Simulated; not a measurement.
## Ba_Sn (−2) in a 64-atom cell of BaSnF6 (R-3)

Wanted: the geometry of Ba_Sn at charge −2 in BaSnF6 (R-3), and the states that it brings. We take a cell of 64 host atoms with 1 Sn taken out and 1 Ba put in.

Main program and level: unnamed code; plane-wave PAW DFT, PBEsol; relaxation and single points of a defect supercell at fixed charge in a uniform background.

Most raw output is cut from this account.

**1. Starting point**

The cell holds 64 atoms: 9 Ba, 7 Sn and 48 F. Its edges and angles: a = 9.874 Å, b = 9.874 Å, c = 9.874 Å, α = 97.5°, β = 97.5°, γ = 97.5°. It derives from BaSnF6 (space group R-3). Nearest the centre at fractional (0.750, 0.750, 0.750): Ba58 at 0.00 Å, F64 at 1.98 Å, F59 at 1.98 Å, F63 at 1.98 Å, F62 at 1.98 Å, F60 at 1.98 Å, F61 at 1.98 Å, F29 at 3.65 Å. The cell carries charge −2.

The host's dielectric constants go in as inputs: (2.44, 2.44, 2.55) for the electrons alone, (10.54, 10.54, 10.08) with the ions, computed on the host (DFPT, PBEsol).

The cell's shortest repeat is 9.9 Å.

**2. Relaxation, PBEsol**

Each atom starts 0.08 Å or so off its site in a random direction: a symmetric start keeps its symmetry, and would miss off-centre moves and Jahn–Teller distortions. Forces are taken at the zone centre alone. The cell holds 2 electrons more than the neutral one, with a uniform background that keeps it neutral on the whole.

A first try with fixed occupations did not converge (100 cycles in all, 52 s). This run has a Fermi–Dirac width of 0.01 eV.

The input, qm2.relax_smeared/input.yaml:

```yaml
crystal:
  lattice:
    - [7.42103056, 4.28453396, 4.90544125]
    - [-7.42103056, 4.28453396, 4.90544125]
    - [0.0, -8.56906801, 4.90544116]
  atoms:
    - { symbol: Ba, position: [0.0, 0.0, 0.0] }
    - { symbol: Sn, position: [0.25, 0.25, 0.25] }
    - { symbol: F, position: [0.1293101, 0.08510927, 0.28427489] }
    - { symbol: F, position: [0.28427489, 0.1293101, 0.08510927] }
    - { symbol: F, position: [0.41489073, 0.21572511, 0.3706899] }
    - { symbol: F, position: [0.21572511, 0.3706899, 0.41489073] }
    - { symbol: F, position: [0.3706899, 0.41489073, 0.21572511] }
    - { symbol: F, position: [0.08510927, 0.28427489, 0.1293101] }
    - { symbol: Ba, position: [0.0, 0.0, 0.5] }
    - { symbol: Sn, position: [0.25, 0.25, 0.75] }
    - { symbol: F, position: [0.1293101, 0.08510927, 0.78427489] }
    - { symbol: F, position: [0.28427489, 0.1293101, 0.58510927] }
    - { symbol: F, position: [0.41489073, 0.21572511, 0.8706899] }
    - { symbol: F, position: [0.21572511, 0.3706899, 0.91489073] }
    - { symbol: F, position: [0.3706899, 0.41489073, 0.71572511] }
    - { symbol: F, position: [0.08510927, 0.28427489, 0.6293101] }
    - { symbol: Ba, position: [0.0, 0.5, 0.0] }
    - { symbol: Sn, position: [0.25, 0.75, 0.25] }
    - { symbol: F, position: [0.1293101, 0.58510927, 0.28427489] }
    - { symbol: F, position: [0.28427489, 0.6293101, 0.08510927] }
    - { symbol: F, position: [0.41489073, 0.71572511, 0.3706899] }
    - { symbol: F, position: [0.21572511, 0.8706899, 0.41489073] }
    - { symbol: F, position: [0.3706899, 0.91489073, 0.21572511] }
    - { symbol: F, position: [0.08510927, 0.78427489, 0.1293101] }
    - { symbol: Ba, position: [0.0, 0.5, 0.5] }
    - { symbol: Sn, position: [0.25, 0.75, 0.75] }
    - { symbol: F, position: [0.1293101, 0.58510927, 0.78427489] }
    - { symbol: F, position: [0.28427489, 0.6293101, 0.58510927] }
    - { symbol: F, position: [0.41489073, 0.71572511, 0.8706899] }
    - { symbol: F, position: [0.21572511, 0.8706899, 0.91489073] }
    - { symbol: F, position: [0.3706899, 0.91489073, 0.71572511] }
    - { symbol: F, position: [0.08510927, 0.78427489, 0.6293101] }
    - { symbol: Ba, position: [0.5, 0.0, 0.0] }
    - { symbol: Sn, position: [0.75, 0.25, 0.25] }
    - { symbol: F, position: [0.6293101, 0.08510927, 0.28427489] }
    - { symbol: F, position: [0.78427489, 0.1293101, 0.08510927] }
    - { symbol: F, position: [0.91489073, 0.21572511, 0.3706899] }
    - { symbol: F, position: [0.71572511, 0.3706899, 0.41489073] }
    - { symbol: F, position: [0.8706899, 0.41489073, 0.21572511] }
    - { symbol: F, position: [0.58510927, 0.28427489, 0.1293101] }
    - { symbol: Ba, position: [0.5, 0.0, 0.5] }
    - { symbol: Sn, position: [0.75, 0.25, 0.75] }
    - { symbol: F, position: [0.6293101, 0.08510927, 0.78427489] }
    - { symbol: F, position: [0.78427489, 0.1293101, 0.58510927] }
    - { symbol: F, position: [0.91489073, 0.21572511, 0.8706899] }
    - { symbol: F, position: [0.71572511, 0.3706899, 0.91489073] }
    - { symbol: F, position: [0.8706899, 0.41489073, 0.71572511] }
    - { symbol: F, position: [0.58510927, 0.28427489, 0.6293101] }
    - { symbol: Ba, position: [0.5, 0.5, 0.0] }
    - { symbol: Sn, position: [0.75, 0.75, 0.25] }
    - { symbol: F, position: [0.6293101, 0.58510927, 0.28427489] }
    - { symbol: F, position: [0.78427489, 0.6293101, 0.08510927] }
    - { symbol: F, position: [0.91489073, 0.71572511, 0.3706899] }
    - { symbol: F, position: [0.71572511, 0.8706899, 0.41489073] }
    - { symbol: F, position: [0.8706899, 0.91489073, 0.21572511] }
    - { symbol: F, position: [0.58510927, 0.78427489, 0.1293101] }
    - { symbol: Ba, position: [0.5, 0.5, 0.5] }
    - { symbol: Ba, position: [0.75, 0.75, 0.75] }
    - { symbol: F, position: [0.6293101, 0.58510927, 0.78427489] }
    - { symbol: F, position: [0.78427489, 0.6293101, 0.58510927] }
    - { symbol: F, position: [0.91489073, 0.71572511, 0.8706899] }
    - { symbol: F, position: [0.71572511, 0.8706899, 0.91489073] }
    - { symbol: F, position: [0.8706899, 0.91489073, 0.71572511] }
    - { symbol: F, position: [0.58510927, 0.78427489, 0.6293101] }
  host:
    repeats: [2, 2, 2]
    atoms:
      - { symbol: Ba, position: [0.0, 0.0, 0.0] }
      - { symbol: Sn, position: [0.5, 0.5, 0.5] }
      # ... 6 more atoms of the perfect host
total_charge: -2
basis:
  ecutwfc: 420
  xc_grid: 2
hamiltonian:
  xc: pbesol
kpoints:
  mp_grid: { grid: [1, 1, 1] }
scf:
  occupations: { method: fermi_dirac, width: 0.01 }
  max_iter: 100
output:
  forces: true
  charged_corrections:
    epsilon: [2.44, 2.44, 2.55]
    static_epsilon: [10.54, 10.54, 10.08]
    defect_position: [0.75, 0.75, 0.75]
relax:
  f_tol: 0.02
  max_steps: 80
  random_displacement: { amplitude: 0.08, seed: 2470 }
checkpoint:
  write: "../qm2.relax_smeared.run"
  compress: false
  write_wavefunctions: true
  write_every: 100000
```

Launch:

```
$ dft run input.yaml --threads 4 --pin off --max-ram 6594MiB --backend cpu --events-out ev --progress --plain --runs-dir out
```

Run time: 59 s. Hardware: 4 threads of Arm Neoverse V2, shared host; peak memory 1.3 GiB; 3.7 min of CPU time.

Relaxation path:

| step | energy less that of the first step (eV) | largest force component (eV/Å) |
| --- | --- | --- |
| 1 | 0.0000 | 8.9415 |
| 2 | -9.1431 | 5.0267 |
| 3 | -13.2453 | 1.3572 |
| 4 | -14.3303 | 0.3722 |
| 5 | -14.5155 | 0.2735 |
| 6 | -14.5706 | 0.0573 |
| 7 | -14.5743 | 0.0059 |

The atoms that moved most (Å, from the sites as typed, ahead of the random displacement, the mean shift of all atoms taken out):

| atom | dx | dy | dz | length |
| --- | --- | --- | --- | --- |
| F61 | 0.290 | -0.026 | 0.453 | 0.539 |
| F59 | 0.119 | -0.261 | -0.452 | 0.535 |
| F60 | 0.160 | 0.232 | -0.442 | 0.524 |
| F62 | -0.159 | -0.225 | 0.439 | 0.518 |
| F63 | -0.115 | 0.244 | 0.431 | 0.509 |
| F64 | -0.265 | 0.024 | -0.429 | 0.504 |
| F24 | -0.156 | -0.097 | 0.243 | 0.305 |
| F15 | -0.164 | 0.086 | -0.242 | 0.305 |

The largest force component ends at 0.0059 eV/Å, within the tolerance of 0.02 eV/Å. The energy fell by 14.57 eV, counted from the randomly displaced start.

Neighbours of Ba58 at the end:

| atom | distance (Å) |
| --- | --- |
| F61 | 2.474 |
| F59 | 2.474 |
| F60 | 2.476 |
| F62 | 2.476 |
| F63 | 2.479 |
| F64 | 2.479 |
| F47 | 3.525 |
| F52 | 3.527 |
| F32 | 3.555 |
| F29 | 3.564 |

**3. Single point**

The relaxed structure is kept and the sampling changed to a 2×2×2 shifted mesh. This run also reports how far each state near the gap is spread.

The sampling is now a 2×2×2 shifted mesh.

The input, qm2.point/input.yaml:

```yaml
crystal:
  checkpoint: "../qm2.relax_smeared.run"
  host: checkpoint
total_charge: -2
basis:
  ecutwfc: 420
  xc_grid: 2
hamiltonian:
  xc: pbesol
kpoints:
  mp_grid: { grid: [2, 2, 2], shift: [0.5, 0.5, 0.5] }
scf:
  occupations: { method: fermi_dirac, width: 0.01 }
  max_iter: 100
output:
  forces: true
  eigenvalues: true
  charged_corrections:
    epsilon: [2.44, 2.44, 2.55]
    static_epsilon: [10.54, 10.54, 10.08]
    defect_position: [0.75, 0.75, 0.75]
  eigenstates: { localisation: true }
  populations: true
  band_densities: [{ bands: [v1, v1] }, { bands: [c1, c1] }]
  write_density: true
  write_potential: true
  volumetric_format: npy
checkpoint:
  read: "../qm2.relax_smeared.run"
  write: "../qm2.point.run"
  compress: false
  write_wavefunctions: false
  write_every: 100000
```

It took 2 min on 4 threads; peak memory 5.1 GiB; 7.7 min of CPU time.

Under PBEsol at a 2×2×2 shifted mesh the largest force component on this structure is 0.03 eV/Å.

From eigenstates.tsv, first k-point; energies on the run's zero. The participation number counts the atoms that a state is spread over, of 64; bands count from 0.

| spin | band | energy (eV) | occupation | participation | largest share on | share |
| --- | --- | --- | --- | --- | --- | --- |
| both | 257 | 4.163 | 2.00 | 7.4 | F60 | 0.23 |
| both | 258 | 4.253 | 2.00 | 7.9 | F63 | 0.16 |
| both | 259 | 4.284 | 2.00 | 7.5 | F64 | 0.17 |
| both | 260 | 4.459 | 2.00 | 6.2 | F64 | 0.24 |
| both | 261 | 4.460 | 2.00 | 6.2 | F60 | 0.25 |
| both | 262 | 4.639 | 2.00 | 8.3 | F60 | 0.14 |
| both | 263 | 9.119 | 0.00 | 40.6 | Sn50 | 0.06 |
| both | 264 | 9.428 | 0.00 | 17.6 | Sn50 | 0.14 |
| both | 265 | 9.429 | 0.00 | 17.6 | Sn26 | 0.17 |
| both | 266 | 9.616 | 0.00 | 15.7 | Sn2 | 0.19 |
| both | 267 | 9.723 | 0.00 | 17.4 | Sn34 | 0.16 |

Under PBEsol at the first k-point of a 2×2×2 shifted mesh, the highest filled state is spread over 8 of 64 atoms, and the lowest empty one, 4.48 eV above it, is spread over 41 of 64 atoms.

Valence electrons by atom (Löwdin), nearest atoms first, with the excess over far atoms of the same element, which can also hold differences between inequivalent host sites (the log counts sites from 0):

| atom | distance from the centre (Å) | electrons | excess |
| --- | --- | --- | --- |
| Ba58 | 0.03 | 8.198 | - |
| F63 | 2.46 | 7.772 | 0.203 |
| F64 | 2.46 | 7.772 | 0.203 |
| F62 | 2.47 | 7.772 | 0.203 |
| F60 | 2.48 | 7.772 | 0.203 |
| F61 | 2.49 | 7.772 | 0.203 |
| F59 | 2.49 | 7.772 | 0.203 |
| F52 | 3.55 | 7.574 | 0.004 |

Smooth density of the highest filled band in the ac plane at fractional y = 0.750, through the centre, with atoms of Sn and F and Ba within 0.45 Å of it.

Values in Å⁻³, 13 rows by 16 columns, each cell a mean:
```
0.11 0.01 0.00 0.00 0.00 0.00 0.00 0.00 0.00 0.00 0.00 0.00 0.00 0.00 0.02 0.07
0.05 0.00 0.00 0.00 0.00 0.00 0.00 0.00 0.00 0.00 0.00 0.00 0.01 0.01 0.08 0.18
0.00 0.00 0.00 0.00 0.00 0.00 0.00 0.00 0.00 0.00 0.00 0.00 0.05 0.04 0.01 0.01
0.00 0.00 0.00 0.00 0.00 0.00 0.00 0.00 0.00 0.00 0.02 0.04 0.01 0.01 0.00 0.00
0.00 0.00 0.00 0.00 0.00 0.00 0.00 0.01 0.06 0.13 0.01 0.02 0.01 0.00 0.00 0.00
0.00 0.00 0.00 0.00 0.00 0.00 0.00 0.06 0.16 0.08 0.01 0.00 0.00 0.00 0.00 0.00
0.00 0.00 0.00 0.00 0.00 0.00 0.00 0.01 0.01 0.00 0.00 0.00 0.00 0.00 0.00 0.00
0.00 0.00 0.00 0.00 0.00 0.00 0.00 0.00 0.00 0.00 0.00 0.00 0.00 0.00 0.00 0.00
0.00 0.00 0.00 0.00 0.00 0.00 0.00 0.00 0.00 0.00 0.00 0.00 0.00 0.00 0.00 0.00
0.00 0.00 0.00 0.00 0.00 0.00 0.00 0.00 0.00 0.00 0.00 0.00 0.00 0.00 0.00 0.00
0.00 0.00 0.00 0.00 0.00 0.00 0.00 0.00 0.00 0.00 0.00 0.00 0.00 0.00 0.00 0.00
0.00 0.00 0.00 0.00 0.00 0.00 0.00 0.00 0.00 0.00 0.00 0.00 0.00 0.00 0.00 0.00
0.00 0.00 0.00 0.00 0.00 0.00 0.00 0.00 0.00 0.00 0.00 0.00 0.00 0.00 0.00 0.00
```
Columns run along a (9.9 Å), rows up along c (9.9 Å). Atoms in or near the plane, at fractional coordinates: Sn at (0.25, 0.25), Sn at (0.25, 0.75), F at (0.42, 0.86), F at (0.08, 0.64), Sn at (0.75, 0.25), F at (0.92, 0.36), F at (0.58, 0.13), Ba at (0.75, 0.75), F at (0.96, 0.90), F at (0.54, 0.60).

Smooth density of the lowest empty band in the ac plane at fractional y = 0.750, through the centre, with atoms of Sn and F and Ba within 0.45 Å of it.

Ten even steps from '0' (-4.33 × 1e-2 Å⁻³) to '9' (4.46 × 1e-2 Å⁻³), each cell a mean:
```
4444444555455555554444444444
5444445555445555554444444455
5445555555565555554444444445
4455566765586555544444444444
4555676576555444444444444444
4555772047655444444444444444
4455673267655444444444444444
4566567776555444444444444455
5577556655554455444444444555
5555455555544455444444444555
5544455544444455444444444555
5555555444444444444444444555
5555544554444444444444544555
5555545555444555554455554455
5555555555455555555555555755
5555556665555455555667655965
5555565565555455556765765554
4555663146554455557720476554
4445564356555544556732676555
4455566666555545765677765555
5455555555555555885566555555
5444455555555555554555555555
4444455545555555544555444445
4444445455555555554444444444
```
Columns run along a (9.9 Å), rows up along c (9.9 Å). Atoms in or near the plane, at fractional coordinates: Sn at (0.25, 0.25), Sn at (0.25, 0.75), F at (0.42, 0.86), F at (0.08, 0.64), Sn at (0.75, 0.25), F at (0.92, 0.36), F at (0.58, 0.13), Ba at (0.75, 0.75), F at (0.96, 0.90), F at (0.54, 0.60).

Electrostatic potential energy in the ac plane at fractional y = 0.750, through the centre, with atoms of Sn and F and Ba within 0.45 Å of it. With pseudopotentials it is smooth inside the atoms' cores, unlike the true potential.

Ten even steps from '_' (-30 eV) to '@' (13 eV), each cell a mean:
```
##@@@@@@@@@@@@@@@@@@@@@@@@@@@@@@@@@@@@@@@@@@@@@@@@@@%%++
::%%@@@@@@@@@@@@@@@@@@##**%%@@@@@@@@@@@@@@@@@@@@@@##..__
--@@@@@@@@%%%%%%%%%%**..__==@@@@@@@@@@%%%%####%%@@**..__
%%@@@@@@%%**++==++**++....++@@@@@@@@%%**==----**%%%%****
@@@@@@%%**==**%%**==****##@@@@@@@@%%**::______::**%%@@@@
@@@@@@%%++**@@@@@@==**%%@@@@@@@@@@%%==________..**%%@@@@
@@@@%%##++**@@@@##==##%%@@@@@@@@@@%%==________::**%%@@@@
@@++--==**==++++==**%%@@@@@@@@%%%%%%**--....::**%%@@@@@@
##..__::####****##%%@@@@@@@@--..==%%%%##****##%%@@@@@@@@
%%--::**@@@@%%%%@@@@@@@@@@**____::%%@@%%%%%%@@@@@@@@@@@@
@@@@@@@@@@@@@@@@@@@@@@@@@@%%::::**@@@@@@@@@@@@@@@@@@@@@@
@@@@@@@@@@@@@@@@@@@@@@@@@@@@@@@@@@@@@@@@@@@@@@@@@@@@@@@@
@@@@@@@@@@@@@@@@@@@@@@@@@@@@@@@@@@@@@@@@@@@@@@@@@@@@@@@@
@@@@@@@@@@@@@@@@@@@@@@@@@@@@@@@@@@@@@@@@@@@@@@@@@@##++##
@@@@@@@@@@%%%%%%%%%%%%++++%%@@@@@@@@@@%%%%%%%%%%**____::
@@@@@@@@%%**++==++****----%%@@@@@@@@%%**++==++**==____==
@@@@@@%%**==**%%**==**####@@@@@@@@%%**==**%%**==******@@
@@@@@@%%++**@@@@@@==**%%@@@@@@@@@@%%++**@@@@@@==**%%@@@@
@@@@%%##++**@@@@##==##%%@@@@@@@@%%##++**@@@@##==##%%@@@@
@@##++++**==++++==**%%@@@@@@@@++::==**==++++==**%%@@@@@@
@@++--++%%##****##%%@@@@@@@@**____..####****##%%@@@@@@@@
@@%%##%%@@@@%%%%@@@@@@@@@@@@##::..++%%%%%%%%@@@@@@@@@@@@
@@@@@@@@@@@@@@@@@@@@@@@@@@@@@@%%%%@@@@@@@@@@@@@@@@@@@@@@
@@@@@@@@@@@@@@@@@@@@@@@@@@@@@@@@@@@@@@@@@@@@@@@@@@@@@@@@
```
Columns run along a (9.9 Å; values clipped at the 3rd and 97th percentile), rows up along c (9.9 Å). Atoms in or near the plane, at fractional coordinates: Sn at (0.25, 0.25), Sn at (0.25, 0.75), F at (0.42, 0.86), F at (0.08, 0.64), Sn at (0.75, 0.25), F at (0.92, 0.36), F at (0.58, 0.13), Ba at (0.75, 0.75), F at (0.96, 0.90), F at (0.54, 0.60).

**4. A twin run**

The first relaxation is repeated from another random start, with a change in its input.

The input, qm2.try0/input.yaml:

```yaml
crystal:
  lattice:
    - [7.42103056, 4.28453396, 4.90544125]
    - [-7.42103056, 4.28453396, 4.90544125]
    - [0.0, -8.56906801, 4.90544116]
  atoms:
    - { symbol: Ba, position: [0.0, 0.0, 0.0] }
    - { symbol: Sn, position: [0.25, 0.25, 0.25] }
[... 26 atom lines left out ...]
    - { symbol: F, position: [0.41489073, 0.71572511, 0.8706899] }
[... 13 atom lines left out ...]
    - { symbol: F, position: [0.6293101, 0.08510927, 0.78427489] }
[... 3 atom lines left out ...]
    - { symbol: F, position: [0.8706899, 0.41489073, 0.71572511] }
[... 4 atom lines left out ...]
    - { symbol: F, position: [0.78427489, 0.6293101, 0.08510927] }
[... 1 atom line left out ...]
    - { symbol: F, position: [0.71572511, 0.8706899, 0.41489073] }
[... 3 atom lines left out ...]
    - { symbol: Ba, position: [0.75, 0.75, 0.75] }
    - { symbol: F, position: [0.6293101, 0.58510927, 0.78427489] }
    - { symbol: F, position: [0.78427489, 0.6293101, 0.58510927] }
    - { symbol: F, position: [0.91489073, 0.71572511, 0.8706899] }
    - { symbol: F, position: [0.71572511, 0.8706899, 0.91489073] }
    - { symbol: F, position: [0.8706899, 0.91489073, 0.71572511] }
    - { symbol: F, position: [0.58510927, 0.78427489, 0.6293101] }
  host:
    repeats: [2, 2, 2]
    atoms:
      - { symbol: Ba, position: [0.0, 0.0, 0.0] }
      - { symbol: Sn, position: [0.5, 0.5, 0.5] }
      # ... 6 more atoms of the perfect host
total_charge: -2
basis:
  ecutwfc: 420
  xc_grid: 2
hamiltonian:
  xc: pbesol
kpoints:
  mp_grid: { grid: [1, 1, 1] }
scf:
  occupations: { method: fermi_dirac, width: 0.01 }
  max_iter: 100
output:
  forces: true
  charged_corrections:
    epsilon: [2.44, 2.44, 2.55]
    static_epsilon: [10.54, 10.54, 10.08]
    defect_position: [0.75, 0.75, 0.75]
relax:
  f_tol: 0.02
  max_steps: 40
  random_displacement: { amplitude: 0.08, seed: 2570 }
magnetization:
  spin_polarized: true
  initial_magnetization: 2
```

The job ended after 2.9 min (4 threads; peak memory 1.9 GiB).

The change under test: free moment. Keys that steer the run, such as step limits, occupations and the start, can differ too, as the input shows.

The steps of the relaxation:

| step | energy less that of the first step (eV) | largest force component (eV/Å) |
| --- | --- | --- |
| 1 | 0.0000 | 7.1864 |
| 2 | -9.1269 | 4.8047 |
| 3 | -13.8247 | 1.2572 |
| 4 | -14.8624 | 0.6988 |
| 5 | -15.1012 | 0.6119 |
| 6 | -15.2110 | 0.0580 |
| 7 | -15.2110 | 0.0590 |
| 8 | -15.2176 | 0.0142 |

The atoms that moved most (Å, from the sites as typed, ahead of the random displacement, the mean shift of all atoms taken out):

| atom | dx | dy | dz | length |
| --- | --- | --- | --- | --- |
| F60 | 0.161 | 0.235 | -0.448 | 0.531 |
| F61 | 0.281 | -0.026 | 0.448 | 0.529 |
| F63 | -0.124 | 0.255 | 0.441 | 0.525 |
| F59 | 0.116 | -0.249 | -0.440 | 0.519 |
| F64 | -0.274 | 0.019 | -0.436 | 0.516 |
| F62 | -0.156 | -0.224 | 0.433 | 0.511 |
| F24 | -0.153 | -0.099 | 0.237 | 0.299 |
| F38 | 0.011 | -0.177 | -0.233 | 0.293 |

With the change (free moment) the relaxation ends 0.000 eV above the first, level with it.

From the caveats of place-levels on the PBEsol run of this state at a 2×2×2 shifted mesh, each cut to its opening words:

- charge −2: how wide its charge is, is not read beside other atoms or cores, and a band state would take no correction
- charge −2: its alignment with the host at atomic sites is doubtful: the mean over the far sites moves by -0.1525 eV from their farther parts to their nearer, more than [...]
- charge −2: the far atoms show a dipole or second moment of the defect's charge, for which the correction takes or leaves out 0.056 eV: further moments aren't read, and [...]

The relaxation ends 238 meV an atom lower than the displaced start, with a largest force component of 0.014 eV/Å. No moment survives the cycle: this start ends non-magnetic.

**5. Summary of results**

| Property | Result |
| --- | --- |
| charge | −2 |
| total moment | none, the run has no spin polarisation |
| energy gained in the first finished relaxation of this state as set up | 14.57 eV, from the randomly displaced start |
| largest displacement from the ideal sites | 0.54 Å |
| neighbours of Ba58 | F 2.47, F 2.47, F 2.48, F 2.48, F 2.48, F 2.48 Å |
| correction by place-levels, image charge and alignment (PBEsol) | 0.61 eV |
| move of Ba58 off its site | 0.03 Å |
| highest filled state at the first k-point | spread over 8 of 64 atoms |
| lowest empty state at the first k-point | 4.48 eV above it, spread over 41 of 64 atoms |

**Reading.** At charge −2 the cell relaxes by 14.57 eV from its start (a figure that depends in part on that start) in its first finished relaxation; after the last one (PBEsol) atoms stand up to 0.54 Å from the ideal sites; at the first k-point the highest filled state is spread over 8 of 64 atoms and the lowest empty one lies 4.48 eV above it. place-levels (PBEsol) holds charge −2 at 0 μB, and puts (−1/−2) at 1.75 eV above the valence top, with a gap of 5.25 eV. The energy fell by 14.574 eV from the randomly displaced start; against the sites as typed, F61 ends farthest off, by 0.54 Å, once the mean shift is taken out. With the change (free moment) the relaxation ends 0.000 eV above the first, level with it. Fixed occupations did not converge here, and a width of 0.01 eV did. Limits: PBEsol makes the gap too small and tends to spread out bound carriers; spin–orbit coupling, which can matter with heavy atoms, is left out.

[Logs are printed without paths, hosts, clocks, repeated set-up lines and the standing remarks that a program may print on its own settings, such as how far it seeks lower states.]

[Hosts, paths, dates, database ids (printed as entryN), source tags and the programs' standing remarks are cut or masked in the printed files.]

[A defect's name tells the site on which it was built; relaxed atoms can leave that site.]

[For some hosts the program warned that the k-mesh of the response run may be too coarse for force constants and the static dielectric constant; such warnings are not shown here.]
